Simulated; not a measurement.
# Bands by layer and vacuum level of monolayer HfNCl, part 2 of 2

Aim: the bands that angle-resolved photoemission would see on monolayer HfNCl, and the vacuum level.

DFT, PBEsol, plane-wave PAW, default files, scalar-relativistic (the session's first sound run).

So far, gap on the k-mesh (eV): step 2 (relaxing the atoms) 2.34.

## 3. Layer-resolved bands, DOS and potential (continued)

The planar mean, electrostatic potential oscillates, so the rows of the table below give means over windows of 1 Å about each position, cut where the curve ends. Its maxima inside the range that stand out by 2 % of the span (Å: eV): 8.2: -1.55, 10.6: 1.27, 13.0: -1.55. Its minima: 7.7: -5.15, 9.6: -14.3, 11.6: -14.3, 13.5: -5.15.

From the valence-band maximum. Table of planar mean, electrostatic potential by z; means over each step:

```
z (Å)  planar mean, electrostatic potential (eV)
    0                                       6.68
    1                                       6.68
    2                                       6.68
    3                                       6.68
    4                                       6.68
    5                                       6.67
    6                                       6.33
    7                                      0.218
    8                                      -3.35
    9                                      -8.55
   10                                      -7.88
   11                                      -4.81
   12                                      -10.6
   13                                      -3.09
   14                                      -1.79
   15                                       5.95
   16                                       6.65
   17                                       6.68
   18                                       6.68
   19                                       6.68
   20                                       6.68
   21                                       6.68
```

The intensity has structure finer than the step of the table below, so its rows give means over 1 eV, whole bins alone (the curve runs from -16.9 to 1.41 eV). Peaks (eV: height): Cl K-beta -3.3: 100.0; Cl K-beta, E along x -2.7: 105; Cl K-beta, E along y -2.7: 105; Cl K-beta, E along z -3.6: 102, -1.9: 95.2; Cl L2,3 -14.4: 99.8.

Shapes are the site's partial DOS without matrix elements, which overweights lines from ligand s bands. The intensity by emission energy less the core level's binding energy, zero at the valence-band maximum; means over each step; 7 of 10 lines; values in % of the unpolarised maximum:

```
emission energy less the core level's binding energy (eV)  Cl K-beta  Cl K-beta, E along x  Cl K-beta, E along y  Cl K-beta, E along z  Cl L2,3  Hf L-beta5     N K
                                                      -16      0.285                 0.267                 0.267                 0.321     1.67        15.9  0.0623
                                                      -15      0.520                 0.427                 0.427                 0.704     45.2        21.6   0.367
                                                      -14      0.603                 0.489                 0.489                 0.830     59.1        27.8   0.489
                                                      -13      0.574                 0.535                 0.535                 0.650     5.71        32.1   0.756
                                                      -12      0.626                 0.624                 0.624                 0.631    0.800        32.1   0.381
                                                      -11      0.830                 0.820                 0.820                 0.851    0.378        29.2    2.18
                                                      -10      0.980                 0.962                 0.962                  1.01    0.233        27.1    1.12
                                                       -9       1.21                  1.20                  1.20                  1.23   0.0624        27.7   0.248
                                                       -8       1.79                  1.77                  1.77                  1.81   0.0444        32.3   0.339
                                                       -7       3.09                  3.09                  3.09                  3.11   0.0375        42.0   0.621
                                                       -6       8.05                  8.25                  8.25                  7.64   0.0945        58.0    5.10
                                                       -5       28.8                  27.2                  27.2                  31.9    0.892        78.4    33.0
                                                       -4       79.9                  76.1                  76.1                  87.5     1.64        95.2    81.4
                                                       -3       98.7                   103                   103                  89.4     1.12        98.8    71.9
                                                       -2       93.3                  95.0                  95.0                  90.1    0.304        89.1    80.9
                                                       -1       50.5                  50.4                  50.4                  50.7   0.0922        72.4    94.3
                                                        0       16.0                  16.0                  16.0                  16.1    0.119        53.9    52.0
```

The spectra weight each projected shell by its atomic cross section (Dirac–Hartree–Slater) and angular factor, for unpolarised light with the analyser at 54.7° from the beam. Broadening, on top of any smearing of the DOS itself: a Gaussian of 0.45 eV and a Lorentzian of 0.1 eV plus 0 times the binding energy (full widths), Fermi edge at 300 K. Each atom is damped by exp[−depth/(λ cos θ)], θ = 45° from the normal, λ from the universal curve. Curves are cut 10 eV under the photon energy, above any shell that the free atom's threshold puts out of reach, or at the lower edge of the window: 9.6 eV at 21.2 eV, 16.9 eV at 60 eV, 16.9 eV at 900 eV, 16.9 eV at 1486.7 eV and 16.9 eV at 9251.7 eV. A star in tables and legends marks shells that hold the states left over by the projection (0.3 % of the filled ones), a stand-in for orbitals that the files don't project on. Dipole terms alone, which is rough above 3 keV; no background, satellites or final-state effects.

Share of each shell in the spectrum's area (%), by photon energy:

```
shell  21.2 eV  60 eV  900 eV  1486.7 eV  9251.7 eV
Cl 3s      0.0    6.6     1.3        2.1       17.2
Cl 3p     42.2   16.7     1.8        1.9        2.9
Hf 6s      0.0    0.1     0.0        0.1        2.5
Hf 5d     24.2   10.5     1.2        2.3       13.2
Hf 4f      0.0   29.1    94.9       92.8       61.2
 N 2s      0.0    7.1     0.6        0.7        2.5
 N 2p     33.5   29.9     0.1        0.1        0.1
```

Regions along c: top from 12.2 to 17.7 Å, middle from 9.1 to 12.1 Å. The top region's edge passes close to a layer, so the weights are only a guide.

States with weight above 0.08 nearest the zero at K of the zone, within the window kept, -5.5 to 6.3 eV (levels that the program groups as degenerate share a row):

```
E (eV)  weight, total  weight, top  weight, middle
 -4.53           2.00         0.63            0.72
 -3.79           1.00         0.06            0.87
 -3.63           2.00         0.90            0.19
 -3.08           1.00         0.45            0.11
 -3.04           1.00         0.43            0.13
 -2.19           2.00         0.39            1.20
 -1.29           2.00         0.35            1.28
 -0.09           1.00         0.04            0.91
  2.34           1.00         0.11            0.77
  3.60           1.00         0.15            0.68
```

States with weight above 0.08 nearest the zero at Γ of the zone, within the window kept, -5.5 to 6.3 eV (levels that the program groups as degenerate share a row):

```
E (eV)  weight, total  weight, top  weight, middle
 -4.05           1.00         0.26            0.48
 -3.98           2.00         0.24            1.49
 -3.48           1.00         0.41            0.18
 -3.36           2.00         0.29            1.40
 -2.23           1.00         0.32            0.36
 -1.31           2.00         0.80            0.40
 -1.24           2.00         0.85            0.30
  0.00           1.00         0.18            0.62
  3.46           2.00         0.45            1.08
  3.88           1.00         0.19            0.62
```

States with weight above 0.08 nearest the zero at M of the zone, within the window kept, -5.5 to 6.3 eV (levels that the program groups as degenerate share a row):

```
E (eV)  weight, total  weight, top  weight, middle
 -3.63           1.00         0.33            0.34
 -3.03           1.00         0.15            0.70
 -2.66           1.00         0.40            0.20
 -2.64           1.00         0.17            0.65
 -2.37           1.00         0.48            0.03
 -2.18           1.00         0.38            0.23
 -1.29           1.00         0.18            0.63
 -0.61           1.00         0.04            0.92
 -0.51           1.00         0.15            0.70
  3.54           1.00         0.12            0.76
```

The largest force component on a free atom is 0.066 eV/Å. The relaxation held a dispersion term that this run leaves out, so the two needn't agree; the term doesn't enter the levels.

## 4. With spin–orbit coupling

This step: DFT, PBEsol, plane-wave PAW, default files, with spin-orbit coupling.

Spin–orbit coupling splits and shifts levels of heavy atoms, so the bands are solved again with spinors.

File input.yaml:

```yaml
crystal:
  lattice:
    - [3.5645868965, -3.0e-10, 0.0]
    - [-1.782293448, 3.0870228065, 0.0]
    - [0.0, 0.0, 21.2052067751]
  atoms:
    - { symbol: Cl, position: [0.3333333333, 0.6666666667, 0.6446579535] }
    - { symbol: Hf, position: [0.6666666667, 0.3333333333, 0.5607575879] }
    - { symbol: "N", position: [0.0, 0.0, 0.5401408218] }
    - { symbol: "N", position: [0.6666666667, 0.3333333333, 0.4598591782] }
    - { symbol: Hf, position: [0.0, 0.0, 0.4392424121] }
    - { symbol: Cl, position: [0.3333333333, 0.6666666667, 0.3553420465] }
kpoints:
  mp_grid: { grid: [12, 12, 1] }
  band_path:
    path:
      - [0.3333333333333, 0.3333333333333, 0.0]
      - [0.0, 0.0, 0.0]
      - [0.5, 0.0, 0.0]
      - [0.3333333333333, 0.3333333333333, 0.0]
    npoints: 20
scf:
  occupations: { method: fermi_dirac, width: 0.02 }
  n_extra_bands: 16
hamiltonian:
  xc: pbesol
  pseudopotentials: { kind: paw_fr }
output:
  forces: true
  write_potential: true
  volumetric_format: []
  fatbands: true
magnetization:
  noncollinear: true
  spin_orbit: true
```

The run is started by

```
dft run input.yaml --threads 4 --pin off --max-ram 8192MiB --backend cpu --events-out ev --progress --plain --runs-dir out
```

It took 5.6 min on 4 threads of Arm Neoverse N1, shared host; peak memory 2.1 GiB.

Numbers from this step:

```yaml
free_energy: -34122.5395 eV
fermi_energy: 2.012 eV
gap_on_the_k_mesh: 2.321 eV
gap_on_the_path: 2.317 eV
least_direct_gap_on_the_path: 2.409 eV
valence_top_on_path: 0.0046 eV
ionisation_potential_upper_face: 6.673 eV
upper_vacuum_level_less_the_lowest_empty_level_kohn_sham_affinity: 4.351 eV
ionisation_potential_lower_face: 6.673 eV
```

The electronic bands at the labelled points (eV, zero at the valence-band maximum; v1 is the highest filled band, c1 the lowest empty one):

```
  point     v4     v3     v2     v1    c1    c2
      K  -1.28  -1.28  -0.09  -0.09  2.32  2.32
halfway  -1.38  -1.38  -0.41  -0.41  3.66  3.66
      Γ  -1.18  -1.18   0.00   0.00  3.40  3.40
halfway  -1.28  -1.28  -0.34  -0.34  3.83  3.83
      M  -0.64  -0.64  -0.49  -0.49  3.54  3.54
halfway  -0.74  -0.74  -0.30  -0.30  2.76  2.76
      K  -1.28  -1.28  -0.09  -0.09  2.32  2.32
```

Side by side:

```
                                                                quantity  this run  base run  difference
                                   ionisation potential, upper face (eV)    6.6727    6.6777    -0.00500
upper vacuum level less the lowest empty level (Kohn–Sham affinity) (eV)    4.3513    4.3414     0.00990
                                                  gap on the k-mesh (eV)    2.3214    2.3363     -0.0149
```

The path shows an indirect gap of 2.32 eV (valence top between K and Γ, conduction bottom at K). The least direct gap is 2.41 eV.

## 5. Density and potential on the grid

This step: DFT, PBEsol, plane-wave PAW, default files, scalar-relativistic.

The density, the localisation function and the potential are written on the grid, to look at the bonding.

Changes to input.yaml since step 4:

```diff
@@ -14,22 +14,13 @@
   mp_grid: { grid: [12, 12, 1] }
-  band_path:
-    path:
-      - [0.3333333333333, 0.3333333333333, 0.0]
-      - [0.0, 0.0, 0.0]
-      - [0.5, 0.0, 0.0]
-      - [0.3333333333333, 0.3333333333333, 0.0]
-    npoints: 20
 scf:
   occupations: { method: fermi_dirac, width: 0.02 }
-  n_extra_bands: 16
+  n_extra_bands: 8
 hamiltonian:
   xc: pbesol
-  pseudopotentials: { kind: paw_fr }
+  pseudopotentials: { kind: paw }
 output:
   forces: true
+  write_density: true
   write_potential: true
-  volumetric_format: []
-  fatbands: true
-magnetization:
-  noncollinear: true
-  spin_orbit: true
+  elf: true
+  volumetric_format: npy
```

The job ended after 7.2 s (4 threads; peak memory 0.71 GiB).

Numbers from this step:

```
free energy                                                         : -34086.1096 eV
Fermi energy                                                        : 2.016 eV
gap on the k-mesh                                                   : 2.336 eV
ionisation potential, upper face                                    : 6.678 eV
upper vacuum level less the lowest empty level (Kohn–Sham affinity) : 4.341 eV
ionisation potential, lower face                                    : 6.678 eV
```

Valence density in the ca plane at fractional y = 0.000, with atoms of N and Hf within 0.2 Å of it. It is the smooth field of the valence electrons, not physical close to the nuclei.

Ten steps, logarithmic in the rise over the least value, from '0' (0 e/Å³) to '9' (28 e/Å³), each cell a mean:
```
00000000013799632455310000000000000000000000
00000000001465411233210000000000000000000000
00000001111122111111110111000000000000000000
00000011111111110011111111100000000000000000
00000011111111110011211122100000000000000000
00000011111111110111111111100000000000000000
00000000111233211122110000000000000000000000
00000000002687522344310000000000000000000000
00000000014899733455420000000000000000000000
```
Columns run along c (16.0 Å, from fractional 0.23 to 0.98 of the cell), rows up along a (3.6 Å). Atoms in or near the plane, at fractional coordinates: N at (0.54, 0.00), Hf at (0.44, 0.00).

Electrostatic potential energy in the ca plane at fractional y = 0.000, with atoms of N and Hf within 0.2 Å of it. With pseudopotentials it is smooth inside the atoms' cores, unlike the true potential.

Values in eV, 5 rows by 16 columns, each cell a mean:
```
  8   8   8   8   7   7   1 -27 -27 -11 -17   5   6   7   7   8
  8   8   8   8   7   6   3  -4  -3   2  -3   1   4   7   7   8
  8   8   8   8   7   5   2   3   3   1  -8  -1   2   7   7   8
  8   8   8   8   7   6   3 -10  -9   1  -3   3   5   7   7   8
  8   8   8   8   7   7   1 -31 -30 -16 -23   5   7   7   7   8
```
Columns run along c (16.0 Å, from fractional 0.07 to 0.83 of the cell; values clipped at the 3rd and 97th percentile), rows up along a (3.6 Å). Atoms in or near the plane, at fractional coordinates: N at (0.54, 0.00), Hf at (0.44, 0.00).

ELF in the ca plane at fractional y = 0.000, with atoms of N and Hf within 0.2 Å of it. It is the smooth field of the valence electrons, not physical close to the nuclei.

Ten even steps from '0' (0.00) to '9' (0.84), each cell a mean:
```
00000000000000000004999836957972000000000000
00000000000000122311577414899741122110000000
00000000000001467751112212343211477642000000
00000000000013689973135652111112799864100000
00000000000014789973136762002213899974100000
00000000000013578862113431111112688753100000
00000000000001245531244213677421244421000000
00000000000000001103799725989961000000000000
00000000000000000015999947824972000000000000
```
Columns run along c (16.0 Å, from fractional 0.07 to 0.83 of the cell), rows up along a (3.6 Å). Atoms in or near the plane, at fractional coordinates: N at (0.54, 0.00), Hf at (0.44, 0.00).

## 6. Spin texture

This step: DFT, PBEsol, plane-wave PAW, default files, with spin-orbit coupling.

Spinor states on a small grid round the zone centre. With an inversion centre and no moments every level is a pair of opposite spins, so no net spin is expected.

Changes to input.yaml since step 5:

```diff
@@ -14,13 +14,27 @@
   mp_grid: { grid: [12, 12, 1] }
+  band_path:
+    path:
+      - [-0.0850982, -0.0311481, 0.0]
+      - [-0.0638237, -0.0417854, 0.0]
+      - [-0.0425491, -0.0524227, 0.0]
+      - [-0.0212746, -0.06306, 0.0]
+      - [0.0, -0.0736972, 0.0]
+      - [0.0212746, -0.0843345, 0.0]
+      # [... 73 more points ...]
+      - [0.0638237, 0.0417854, 0.0]
+      - [0.0850982, 0.0311481, 0.0]
+    npoints: 1
 scf:
   occupations: { method: fermi_dirac, width: 0.02 }
-  n_extra_bands: 8
+  n_extra_bands: 16
 hamiltonian:
   xc: pbesol
-  pseudopotentials: { kind: paw }
+  pseudopotentials: { kind: paw_fr }
 output:
   forces: true
-  write_density: true
   write_potential: true
-  elf: true
-  volumetric_format: npy
+  volumetric_format: []
+  fatbands: true
+magnetization:
+  noncollinear: true
+  spin_orbit: true
```

Run time: 5.9 min. Hardware: 4 threads; peak memory 2.3 GiB.

Numbers from this step:

```
free energy                                                         : -34122.5395 eV
Fermi energy                                                        : 2.012 eV
gap on the k-mesh                                                   : 2.321 eV
ionisation potential, upper face                                    : 6.673 eV
upper vacuum level less the lowest empty level (Kohn–Sham affinity) : 4.351 eV
ionisation potential, lower face                                    : 6.673 eV
```

The spin that the program lists for each member of a degenerate pair is arbitrary, and the pair's sum vanishes, so no texture is drawn.

## 7. Outcome

| Property | Result |
| --- | --- |
| ionisation potential | 6.68 eV |
| electron affinity (Kohn–Sham) | 4.34 eV |
| Hf 5d centre of the filled part above −10 eV, from the plotted curve, layer 3 | -3.04 eV |

What this shows: The valence top of monolayer HfNCl lies 6.68 eV below the vacuum and the lowest empty level 4.34 eV without spin–orbit coupling (6.67 and 4.35 eV with it). The gap on the path is indirect, from a point between K and Γ to K; with spin–orbit coupling it is indirect, from a point between K and Γ to K, 2.32 eV. At 21.2 eV the valence spectrum has its highest listed peaks within 9.15 eV at 0.5 eV (N 2p), 1.6 eV (mixed, Cl 3p leading), 3.3 eV (mixed, Cl 3p leading) and 3.8 eV (mixed, Cl 3p leading). At 1486.7 eV the valence spectrum has its highest listed peak within 13 eV at 10.7 eV (Hf 4f). The shell named is the one with most of the intensity, cross sections included, not always the one with most states there. In the main run, from 1486.7 eV towards hard X-rays the Cl 3s share grows by 15 points, as its cross section falls more slowly with photon energy than those of the shells it gains on. With spin-orbit coupling on, the ionisation potential stays within 0.02 eV. The structure comes from a computed Materials Project entry, not from a measurement. The in-plane lattice is the parent's, not this functional's own, and band edges are sensitive to such strain. Semilocal functionals put filled localised shells such as Hf 4f too near the top of the filled states. The affinity uses the Kohn–Sham gap, which is too small, so the true affinity is lower and the true ionisation potential usually higher.

[Logs are printed without paths, hosts, clocks, repeated set-up lines and the standing remarks that a program may print on its own settings, such as how far it seeks lower states.]

[Hosts, paths, dates, database ids (printed as entryN), source tags and the programs' standing remarks are cut or masked in the printed files.]

[Maps of the electrostatic potential energy from the program leave out the sawtooth potential of an applied field or a dipole correction, so their vacuum need not be flat; work functions include it.]
